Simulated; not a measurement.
# Kohn anomalies in TiRu (Pm-3m)

Wanted: frequencies of TiRu (Pm-3m) solved wavevector by wavevector at several smearings.

Calculated with an electronic-structure code; DFT PBEsol, scalar-relativistic, plane waves, PAW; PAW set soft_1.

**1. Set-up**

The structure is cubic, space group Pm-3m (No. 221). The conventional cell has a = 3.067 Å, b = 3.067 Å, c = 3.067 Å, α = 90.00°, β = 90.00°, γ = 90.00°. Nearest to Ti lie 8 Ru at 2.66 Å. Nearest to Ru lie 8 Ti at 2.66 Å. Farther neighbours are not listed.

**2. Relaxation**

Lattice constant and positions set the bands and the force constants, so the cell is relaxed first.

File input.yaml:

```yaml
crystal:
  lattice:
    - [3.067, 0.0, 0.0]
    - [0.0, 3.067, 0.0]
    - [0.0, 0.0, 3.067]
  atoms:
    - { symbol: Ti, position: [0.5, 0.5, 0.5] }
    - { symbol: Ru, position: [0.0, 0.0, 0.0] }
kpoints:
  mp_grid: { grid: [10, 10, 10] }
hamiltonian:
  xc: pbesol
  pseudopotentials: { kind: paw, paw: { folder: soft_1 }, xc_functional: pbe }
scf:
  occupations: { method: gaussian, width: 0.1 }
output:
  forces: true
  stress: true
  eigenvalues: true
relax:
  adjacent_minimum: "off"
  f_tol: 0.005
  max_steps: 80
  cell: { stress_tol: 0.05 }
```

On the command line:

```sh
$ dft run input.yaml --threads 4 --pin off --max-ram 12288MiB --backend cpu --events-out ev --progress --plain --runs-dir out
```

Numbers of over 12 decimals in the logs are rounded to 6 here.

The program printed:

```text
[the first part of the log is left out]
  E_xc         = -285.817951
  E_vxc        = -361.470641  (∫ρ·V_xc dr)
  E_paw        = -4457.461915  (= ΣΔE_a)
  E_vpaw       = -460.606686  (= ΣTr[D̂ρ^β])
  E_aug_tail   = 0.000573  (compensation charges beyond the density's cutoff)
  E_ewald      = -3410.582217
  E_core_change = 0.392681  (= ΣΔE_core)
  E_smearing   = -0.001887  (= −TS)
  E_closure    = 0.000000  (closes the sum)
  Σ components = -8291.966645   (vs F -8291.966645, Δ=0.00e0)
--- Forces (eV/Å), atoms counted from 1 ---
  atom   1  Ti    -0.00000000    -0.00000000     0.00000000
  atom   2  Ru    -0.00000000    -0.00000000     0.00000000
  max |Σ_I F_I| component: 9.86e-30 eV/Å
--- Stress (GPa, compression-positive) ---
        0.004167       0.000000      -0.000000
        0.000000       0.004167      -0.000000
       -0.000000      -0.000000       0.004167
  P = ⅓ Tr σ = 0.0042 GPa (0.042 kbar)
--- Band table (eV; the first three rows and the last of 56) ---
  k-point 0: bands = ["-53.1476", "-37.3544", "-23.1146", "-23.1146", "-23.1146", "-13.5919", "-13.5919", "-13.5919", "12.1701", "14.3723", "14.3723", "17.9537", "17.9537", "17.9537", "21.0352", "21.0352", "22.8398", "22.8398"]
  k-point 1: bands = ["-53.1463", "-37.3527", "-23.1287", "-23.1124", "-23.1124", "-13.6187", "-13.5923", "-13.5923", "12.3815", "14.4737", "14.5306", "17.9205", "17.9205", "18.0236", "20.8390", "21.1056", "22.4674", "22.4674"]
  k-point 2: bands = ["-53.1431", "-37.3482", "-23.1653", "-23.1068", "-23.1068", "-13.6885", "-13.5935", "-13.5935", "12.9784", "14.7679", "14.9630", "17.8421", "17.8421", "18.2225", "20.3026", "21.2885", "21.6776", "21.6776"]
  k-point 55: bands = ["-53.1105", "-37.2831", "-23.2395", "-23.2395", "-23.2395", "-13.8179", "-13.8179", "-13.8179", "15.9596", "15.9596", "15.9596", "18.0048", "18.0048", "18.0048", "20.0728", "20.0728", "22.4844", "22.4844"]
--- Relaxed structure (4 steps of the walk, 4 accepted, 1 SCFs on fresh bases) ---
  F+E_penalty+E_count = -8291.96664538 eV   max|allowed force component| = 4.536e-30 eV/Å   (the final SCF, on the basis selected at the relaxed cell)
  cell:  # Å, volume = 28.2589 Å³
    - [3.045918, 0, 0]
    - [0, 3.045918, 0]
    - [0, 0, 3.045918]
  atoms:
    - { symbol: Ti, position: [0.5, 0.5, 0.5] }
    - { symbol: Ru, position: [0, 0, 0] }
```

Wall time 3.3 s (4 threads of Arm Neoverse V1, shared host); peak memory 0.34 GiB; 11 s of CPU time.

Relaxation path:

```tsv
step	energy less that of the first step (eV)	largest force component (eV/Å)	pressure (GPa)	volume (Å³)
1	0.0000	0.0000	-4.66	28.85
2	-0.0030	0.0000	4.33	27.76
3	-0.0092	0.0000	-0.14	28.28
4	-0.0092	0.0000	0.00	28.26
5	-0.0087	0.0000	0.00	28.26
```

The log counts 1 steps on a newly chosen plane-wave basis, not all of them marked here; energy and pressure can jump at such steps.

```tsv
conventional cell, symmetrised	before	after	change
a (Å)	3.067	3.046	-0.7 %
b (Å)	3.067	3.046	-0.7 %
c (Å)	3.067	3.046	-0.7 %
volume (Å³/atom)	14.42	14.13	-2.0 %
```

Final coordinates:

```cif
data_structure
_symmetry_space_group_name_H-M 'P 1'
_symmetry_Int_Tables_number 1
_cell_length_a 3.0459
_cell_length_b 3.0459
_cell_length_c 3.0459
_cell_angle_alpha 90.000
_cell_angle_beta 90.000
_cell_angle_gamma 90.000
_cell_volume 28.26
loop_
_atom_site_label
_atom_site_type_symbol
_atom_site_fract_x
_atom_site_fract_y
_atom_site_fract_z
_atom_site_occupancy
Ti1 Ti 0.50000 0.50000 0.50000 1
Ru2 Ru 0.00000 0.00000 0.00000 1
```

This step gave:

```yaml
pressure: 0.004167 GPa
volume_per_atom: 14.13 Å³/atom
metallic_on_mesh: yes
gap_on_the_k_mesh: 0 eV
```

The largest force is now zero by symmetry and the largest stress component 0.0042 GPa, small enough for phonons.

**3. Phonons along a line: Fermi–Dirac smearing of 0.1 eV**

The smearing blurs the Fermi surface that screens the phonons; a Fermi–Dirac width is an electronic temperature.

File input.yaml:

```yaml
crystal:
  lattice:
    - [3.0459179367, 0.0, 0.0]
    - [0.0, 3.0459179367, 0.0]
    - [0.0, 0.0, 3.0459179367]
  atoms:
    - { symbol: Ti, position: [0.5, 0.5, 0.5] }
    - { symbol: Ru, position: [0.0, 0.0, 0.0] }
kpoints:
  mp_grid: { grid: [16, 16, 16] }
hamiltonian:
  xc: pbesol
  pseudopotentials: { kind: paw, paw: { folder: soft_1 }, xc_functional: pbe }
scf:
  occupations: { method: fermi_dirac, width: 0.1 }
output:
  eigenvalues: true
phonons:
  method: dfpt
  qpoints:
    - [0, 0, 0]
    - [0.0, 0.0625, 0.0]
    - [0.0, 0.1875, 0.0]
    - [0.0, 0.3125, 0.0]
    - [0.0, 0.4375, 0.0]
```

The program printed:

```text
[...]
Crystal: 2 atoms, lattice volume = 28.259 Å³
Basis set: ecut = 420 eV, 515 PW (Γ), exchange–correlation on 48×48×48 points (8 copies of the dense FFT grid, shifted against one another)
Bands: 18, of which v1, the nominal top of the filled ones, is band 14 counted from 1 (13 counted from 0)
Symmetry: 48 space group operations
k-points: 165 of 4096
[...]
SCF iter   1: F=—  HF=-8296.484355 eV  |F-HF|=—  |Δ(HF+E_count)|=         —  Δρ=3.10e-1  dr2=4.52e1  ethr=3.10e-3  ⟨swp⟩=4.5  Hψ=11682  notcnv=0
[...]
SCF iter   2: F=—  HF=-8294.150527 eV  |F-HF|=—  |Δ(HF+E_count)|=    2.33e0  Δρ=2.36e-1  dr2=2.66e1  ethr=3.10e-3  ⟨swp⟩=4.8  Hψ=21692  notcnv=0
automatic band count: the SCF goes on with 22 bands, as 18 were too few: they end inside the smearing window of the response
SCF iter   3: F=—  HF=-8292.054820 eV  |F-HF|=—  |Δ(HF+E_count)|=    2.10e0  Δρ=4.62e-2  dr2=1.12e0  ethr=3.10e-3  ⟨swp⟩=2.1  Hψ=7071  notcnv=0  defer=10
[...]
SCF iter  10: F=-8291.967220 eV  HF=-8291.967220 eV  |F-HF|=9.09e-12  |Δ(HF+E_count)|=  7.82e-11  Δρ=1.52e-7  dr2=8.97e-12  ethr=1.00e-12  ⟨swp⟩=4.4  Hψ=15269  notcnv=0
the search or the solves at the SCF's close seem to have found levels that the self-consistency loop had missed (the run counts 1). By its estimate they hold under 1e-12 electrons; where the run keeps them, the occupations were computed again with them
SCF 1 converged in 10 iterations: F = -8291.967220 eV  dr2 = 8.97e-12
[...]
NSCF: frozen V_eff on 165 k-points
[...]
DFPT response loops at q = (0, 0, 0) (fractional): preconditioner auto → Kerker (q_TF=auto, 2.724 Å⁻¹) (partly filled bands, converged f_vac=0.000); β = 1.00, the filter's whole step (`scf.mixing.beta` (0.50) is not read by the response loops under this deck's `scf.mixing.preconditioner`; to damp them name `kerker` or `kerker_dos`, under which they read `scf.mixing.beta`, and type it under 1.00, their step now; both keys bind the ground state too); Broyden in place of MSR1
[...]
SCF converged after 10 iterations
Free energy (F): -8291.967220 eV
[...]
Internal energy: -8291.949016 eV  (E = F + TS)
E sigma→0 (E₀):  -8291.958118 eV
Entropy (-TS):   -0.018204 eV (-9.102 meV/atom)
Fermi energy:    19.496202 eV
[...]
--- Band table (eV; the first three rows and the last of 165) ---
  k-point 0: bands = [... 10 lower, 14.3742, 17.9569, 17.9569, 17.9569, 21.0398, 21.0398, 22.8452, 22.8452, ... 4 higher]
  k-point 1: bands = [... 10 lower, 14.4369, 17.9434, 17.9434, 17.9844, 20.9620, 21.0678, 22.6899, 22.6899, ... 4 higher]
  k-point 2: bands = [... 10 lower, 14.6184, 17.9067, 17.9067, 18.0653, 20.7370, 21.1478, 22.2936, 22.2936, ... 4 higher]
  k-point 164: bands = [... 10 lower, 15.9616, 18.0076, 18.0076, 18.0076, 20.0765, 20.0765, 22.4902, 22.4902, ... 4 higher]
--- Phonons (Γ-DFPT): 2 representative perturbations + reference (Σ response iterations 6) ---
  ASR residual: 3.121e-4 → 0.000e0 eV/Å²; symmetrization residual: 2.022e-6 eV/Å²
  ASR residual per site (eV/Å²): 3.12e-4 2.83e-5
  Γ frequencies (cm⁻¹): 0.00 0.00 0.00 228.90 228.90 228.90
  non-analytic LO–TO correction: not included (Born effective charges unavailable; polar crystals: no LO–TO splitting at Γ)
--- Phonons (arbitrary-q DFPT): 5 explicit q-points ---
  q = [0, 0, 0] (of the zone-centre solve; hermiticity 6.46e-7, symmetrization 1.47e-12): -0.00 0.00 0.00 228.90 228.90 228.90
  q = [0, 0.0625, 0] (4 solved perturbations in 4032 linear systems a pass and spin channel, the states on 1296 of 4096 k-point pairs; hermiticity 2.71e-7, symmetrization 1.19e-11): 22.18 22.18 48.26 228.66 228.66 241.04
[...]
sum rule: each row above includes the acoustic sum rule's correction from the zone centre's row sums; it moved no ω² by more than (1.33 cm⁻¹)²
```

Wall time 3.9 min (4 threads); peak memory 2.1 GiB; 15 min of CPU time.

Reading the cycles: dr2 is the Hartree energy of the density residual (eV), the measure of convergence; HF is the Harris–Foulkes estimate of the energy, which meets the free energy F at convergence.

Each wavevector solved by linear response. Frequency against |q| along the line:

```tsv
|q| along the line (Å⁻¹)	mode 1 = mode 2 (cm⁻¹)	mode 3 (cm⁻¹)	mode 4 (cm⁻¹)	mode 5 (cm⁻¹)	mode 6 (cm⁻¹)
0.000	0	0	229	229	229
0.129	22.2	48.3	229	229	241
0.387	66.3	133	225	225	288
0.645	111	191	211	211	338
0.902	151	186	186	219	374
```

**4. Wavevectors along a line: Fermi–Dirac smearing of 0.25 eV**

The smearing blurs the Fermi surface that screens the phonons; a Fermi–Dirac width is an electronic temperature.

Edit input.yaml of step 3 so:

```diff
@@ -14,3 +14,3 @@
 scf:
-  occupations: { method: fermi_dirac, width: 0.1 }
+  occupations: { method: fermi_dirac, width: 0.25 }
 output:
```

Wider smearing eases the sum over k-points of a metal but moves the result away from its zero-temperature value.

The program printed:

```text
band count auto-derived: 19 (N_el = 28.0; filled up to band 14; 18 by the electrons, moments and atoms)
[...]
Crystal: 2 atoms, lattice volume = 28.259 Å³
Basis set: ecut = 420 eV, 515 PW (Γ), exchange–correlation on 48×48×48 points (8 copies of the dense FFT grid, shifted against one another)
Bands: 19, of which v1, the nominal top of the filled ones, is band 14 counted from 1 (13 counted from 0)
[... 1 set-up line as in the run before ...]
k-points: 165 of 4096
[...]
SCF iter   1: F=—  HF=-8296.591860 eV  |F-HF|=—  |Δ(HF+E_count)|=         —  Δρ=3.10e-1  dr2=4.53e1  ethr=3.10e-3  ⟨swp⟩=5.0  Hψ=27162  notcnv=0  defer=3
[...]
SCF iter  10: F=-8292.031397 eV  HF=-8292.031397 eV  |F-HF|=0.00e0  |Δ(HF+E_count)|=  3.64e-11  Δρ=1.32e-7  dr2=3.42e-12  ethr=1.00e-12  ⟨swp⟩=6.8  Hψ=15022  notcnv=0
SCF 1 converged in 10 iterations: F = -8292.031397 eV  dr2 = 3.42e-12
[...]
SCF converged after 10 iterations
Free energy (F): -8292.031397 eV
[...]
Internal energy: -8291.838728 eV  (E = F + TS)
E sigma→0 (E₀):  -8291.935062 eV
Entropy (-TS):   -0.192669 eV (-96.334 meV/atom)
Fermi energy:    19.454506 eV
[...]
--- Band table (eV; the first three rows and the last of 165) ---
  k-point 0: bands = [... 10 lower, 14.3812, 17.9692, 17.9692, 17.9692, 21.0627, 21.0627, 22.8738, 22.8738, ... 6 higher]
  k-point 1: bands = [... 10 lower, 14.4439, 17.9557, 17.9557, 17.9967, 20.9847, 21.0908, 22.7179, 22.7179, ... 6 higher]
  k-point 2: bands = [... 10 lower, 14.6255, 17.9185, 17.9185, 18.0775, 20.7591, 21.1708, 22.3202, 22.3202, ... 6 higher]
  k-point 164: bands = [... 10 lower, 15.9683, 18.0235, 18.0235, 18.0235, 20.0873, 20.0873, 22.5234, 22.5234, ... 6 higher]
[...]
ASR residual: 1.786e-3 → 0.000e0 eV/Å²; symmetrization residual: 2.788e-6 eV/Å²
  ASR residual per site (eV/Å²): 1.79e-3 5.23e-4
  Γ frequencies (cm⁻¹): 0.00 0.00 0.00 224.25 224.25 224.25
[...]
--- Phonons (arbitrary-q DFPT): 5 explicit q-points ---
[...]
```

Elapsed: 4.4 min, on 4 threads; peak memory 2.2 GiB; 17 min of CPU time.

Each wavevector solved by linear response. Table of frequency by |q| along the line:

```tsv
|q| along the line (Å⁻¹)	mode 1 = mode 2 (cm⁻¹)	mode 3 (cm⁻¹)	mode 4 (cm⁻¹)	mode 5 (cm⁻¹)	mode 6 (cm⁻¹)
0.000	0	0	224	224	224
0.129	21.9	46.9	224	224	234
0.387	65.3	129	220	220	279
0.645	108	185	208	208	326
0.902	148	184	184	211	360
```

Against step 3 (now smearing width 0.25 eV), the free energy moves by -32.1 meV an atom.

**5. Phonons along a line: Fermi–Dirac smearing of 0.04 eV**

The smearing blurs the Fermi surface that screens the phonons; a Fermi–Dirac width is an electronic temperature.

Edit input.yaml of step 4 so:

```diff
@@ -14,3 +14,3 @@
 scf:
-  occupations: { method: fermi_dirac, width: 0.25 }
+  occupations: { method: fermi_dirac, width: 0.04 }
 output:
```

Narrower smearing comes nearer the zero-temperature value but asks more of the mesh.

The program printed:

```text
[...]
Crystal: 2 atoms, lattice volume = 28.259 Å³
Basis set: ecut = 420 eV, 515 PW (Γ), exchange–correlation on 48×48×48 points (8 copies of the dense FFT grid, shifted against one another)
Bands: 18, of which v1, the nominal top of the filled ones, is band 14 counted from 1 (13 counted from 0)
[... 1 set-up line as in the run before ...]
k-points: 165 of 4096
[...]
SCF iter   1: F=—  HF=-8296.468063 eV  |F-HF|=—  |Δ(HF+E_count)|=         —  Δρ=3.10e-1  dr2=4.52e1  ethr=3.10e-3  ⟨swp⟩=4.8  Hψ=11957  notcnv=0
[...]
SCF iter  10: F=-8291.959447 eV  HF=-8291.959447 eV  |F-HF|=0.00e0  |Δ(HF+E_count)|=  4.18e-11  Δρ=1.16e-7  dr2=4.28e-12  ethr=1.00e-12  ⟨swp⟩=5.1  Hψ=12422  notcnv=0
[...]
SCF 1 converged in 10 iterations: F = -8291.959447 eV  dr2 = 4.28e-12
[...]
SCF converged after 10 iterations
Free energy (F): -8291.959447 eV
[...]
Internal energy: -8291.956211 eV  (E = F + TS)
E sigma→0 (E₀):  -8291.957829 eV
Entropy (-TS):   -0.003237 eV (-1.618 meV/atom)
Fermi energy:    19.487697 eV
[...]
--- Band table (eV; the first three rows and the last of 165) ---
  k-point 0: bands = [... 10 lower, 14.3741, 17.9564, 17.9564, 17.9564, 21.0377, 21.0377, 22.8424, 22.8424]
  k-point 1: bands = [... 10 lower, 14.4368, 17.9430, 17.9430, 17.9839, 20.9599, 21.0657, 22.6872, 22.6872]
  k-point 2: bands = [... 10 lower, 14.6183, 17.9062, 17.9062, 18.0649, 20.7350, 21.1457, 22.2909, 22.2909]
  k-point 164: bands = [... 10 lower, 15.9616, 18.0060, 18.0060, 18.0060, 20.0769, 20.0769, 22.4866, 22.4866]
[...]
ASR residual: 1.441e-4 → 0.000e0 eV/Å²; symmetrization residual: 2.692e-6 eV/Å²
  ASR residual per site (eV/Å²): 5.86e-5 1.44e-4
  Γ frequencies (cm⁻¹): 0.00 0.00 0.00 229.89 229.89 229.89
[...]
--- Phonons (arbitrary-q DFPT): 5 explicit q-points ---
[...]
```

Run time: 3.5 min. Hardware: 4 threads; peak memory 1.9 GiB.

Each wavevector solved by linear response. Frequency against |q| along the line:

```tsv
|q| along the line (Å⁻¹)	mode 1 = mode 2 (cm⁻¹)	mode 3 (cm⁻¹)	mode 4 (cm⁻¹)	mode 5 (cm⁻¹)	mode 6 (cm⁻¹)
0.000	0	0	230	230	230
0.129	22.0	48.3	230	230	242
0.387	66.2	133	225	225	289
0.645	111	191	210	210	339
0.902	151	186	186	220	376
```

Against step 3 (now smearing width 0.04 eV), the free energy moves by +3.9 meV an atom.

**6. Phonons along a line: Methfessel–Paxton smearing of 0.2 eV**

The smearing blurs the Fermi surface that screens the phonons; a Methfessel–Paxton width blurs it less than a thermal one.

Edit input.yaml of step 5 so:

```diff
@@ -14,3 +14,3 @@
 scf:
-  occupations: { method: fermi_dirac, width: 0.04 }
+  occupations: { method: methfessel_paxton, width: 0.2 }
 output:
```

The program printed:

```text
[...]
Crystal: 2 atoms, lattice volume = 28.259 Å³
Basis set: ecut = 420 eV, 515 PW (Γ), exchange–correlation on 48×48×48 points (8 copies of the dense FFT grid, shifted against one another)
Bands: 18, of which v1, the nominal top of the filled ones, is band 14 counted from 1 (13 counted from 0)
[... 1 set-up line as in the run before ...]
k-points: 165 of 4096
[...]
SCF iter   1: F=—  HF=-8296.466210 eV  |F-HF|=—  |Δ(HF+E_count)|=         —  Δρ=3.10e-1  dr2=4.52e1  ethr=3.10e-3  ⟨swp⟩=4.9  Hψ=25438  notcnv=0
[...]
SCF iter  10: F=-8291.958261 eV  HF=-8291.958261 eV  |F-HF|=7.28e-12  |Δ(HF+E_count)|=  2.36e-11  S|Δr|=    0.00e0  Δρ=1.47e-7  dr2=7.97e-12  ethr=1.00e-12  ⟨swp⟩=9.2  Hψ=18706  notcnv=0
SCF 1 converged in 10 iterations: F = -8291.958261 eV  dr2 = 7.97e-12
[...]
SCF converged after 10 iterations
Stability not checked: this state was not tested for a lower state beside it, because cold or Methfessel-Paxton smearing, or corrected tetrahedra, fill the levels in a way that the test cannot read (fill_not_monotonic; see scf.lower_state_search)
Free energy (F): -8291.958261 eV
[...]
Internal energy: -8291.957360 eV  (E = F + TS)
E sigma→0 (E₀):  -8291.958036 eV
Entropy (-TS):   -0.000901 eV (-0.450 meV/atom)
Fermi energy:    19.489000 eV
[...]
--- Band table (eV; the first three rows and the last of 165) ---
  k-point 0: bands = [... 10 lower, 14.3739, 17.9560, 17.9560, 17.9560, 21.0373, 21.0373, 22.8419, 22.8419, ... 4 higher]
  k-point 1: bands = [... 10 lower, 14.4366, 17.9426, 17.9426, 17.9835, 20.9595, 21.0653, 22.6866, 22.6866, ... 4 higher]
  k-point 2: bands = [... 10 lower, 14.6181, 17.9059, 17.9059, 18.0645, 20.7345, 21.1453, 22.2904, 22.2904, ... 4 higher]
  k-point 164: bands = [... 10 lower, 15.9614, 18.0057, 18.0057, 18.0057, 20.0766, 20.0766, 22.4860, 22.4860, ... 4 higher]
[...]
ASR residual: 7.791e-5 → 0.000e0 eV/Å²; symmetrization residual: 1.858e-6 eV/Å²
  ASR residual per site (eV/Å²): 7.79e-5 6.07e-5
  Γ frequencies (cm⁻¹): 0.00 0.00 0.00 229.85 229.85 229.85
[...]
--- Phonons (arbitrary-q DFPT): 5 explicit q-points ---
[...]
```

It took 3.9 min on 4 threads; peak memory 2.1 GiB; 15 min of CPU time.

Each wavevector solved by linear response. Table of frequency by |q| along the line:

```tsv
|q| along the line (Å⁻¹)	mode 1 = mode 2 (cm⁻¹)	mode 3 (cm⁻¹)	mode 4 (cm⁻¹)	mode 5 (cm⁻¹)	mode 6 (cm⁻¹)
0.000	0	0	230	230	230
0.129	22.1	48.3	230	230	242
0.387	66.3	133	225	225	289
0.645	111	191	210	210	340
0.902	151	186	186	220	376
```

Against step 3 (now occupations Methfessel-Paxton and smearing width 0.2 eV), the free energy moves by +4.5 meV an atom.

**7. The lowest branch at each setting**

The lowest frequency by |q| along the line:

```tsv
|q| along the line (Å⁻¹)	fermi dirac 0.1 eV, k 16x16x16 (cm⁻¹)	fermi dirac 0.25 eV, k 16x16x16 (cm⁻¹)	fermi dirac 0.04 eV, k 16x16x16 (cm⁻¹)	methfessel paxton 0.2 eV, k 16x16x16 (cm⁻¹)
0.000	0	0	0	0
0.129	22.2	21.9	22.0	22.1
0.387	66.3	65.3	66.2	66.3
0.645	111	108	111	111
0.902	151	148	151	151
```

**8. What came out**

| Quantity | Value |
| --- | --- |
| phonon run of the rows without a label of their own | PBEsol, k 16×16×16 |
| lowest branch at the last solved point, Fermi–Dirac 0.1 eV | 151 cm⁻¹ at \|q\| = 0.902 Å⁻¹ |
| lowest branch at the last solved point, Fermi–Dirac 0.25 eV | 148 cm⁻¹ at \|q\| = 0.902 Å⁻¹ |
| lowest branch at the last solved point, Fermi–Dirac 0.04 eV | 151 cm⁻¹ at \|q\| = 0.902 Å⁻¹ |
| lowest branch at the last solved point, Methfessel–Paxton 0.2 eV | 151 cm⁻¹ at \|q\| = 0.902 Å⁻¹ |

In words: No branch softens by more than 4 % of the top frequency as the smearing narrows, so no anomaly that hangs on the smearing shows at these points. The line holds 5 wavevectors, so a narrow dip between them would be missed. Between Fermi–Dirac 0.25 eV and Fermi–Dirac 0.04 eV the largest change, with modes counted by rank of frequency, is in mode 6 at |q| = 0.902 Å⁻¹, from 360 to 376 cm⁻¹. Where branches cross, a count by rank can hide a softening. At the narrowest width the k mesh may not resolve the Fermi surface, so part of the change can be mesh noise. The PAW files were made for PBE; under other functionals the run regenerates their frozen core.

[Logs are printed without paths, hosts, clocks, repeated set-up lines and the standing remarks that a program may print on its own settings, such as how far it seeks lower states.]

[Hosts, paths, dates, database ids (printed as entryN), source tags and the programs' standing remarks are cut or masked in the printed files.]
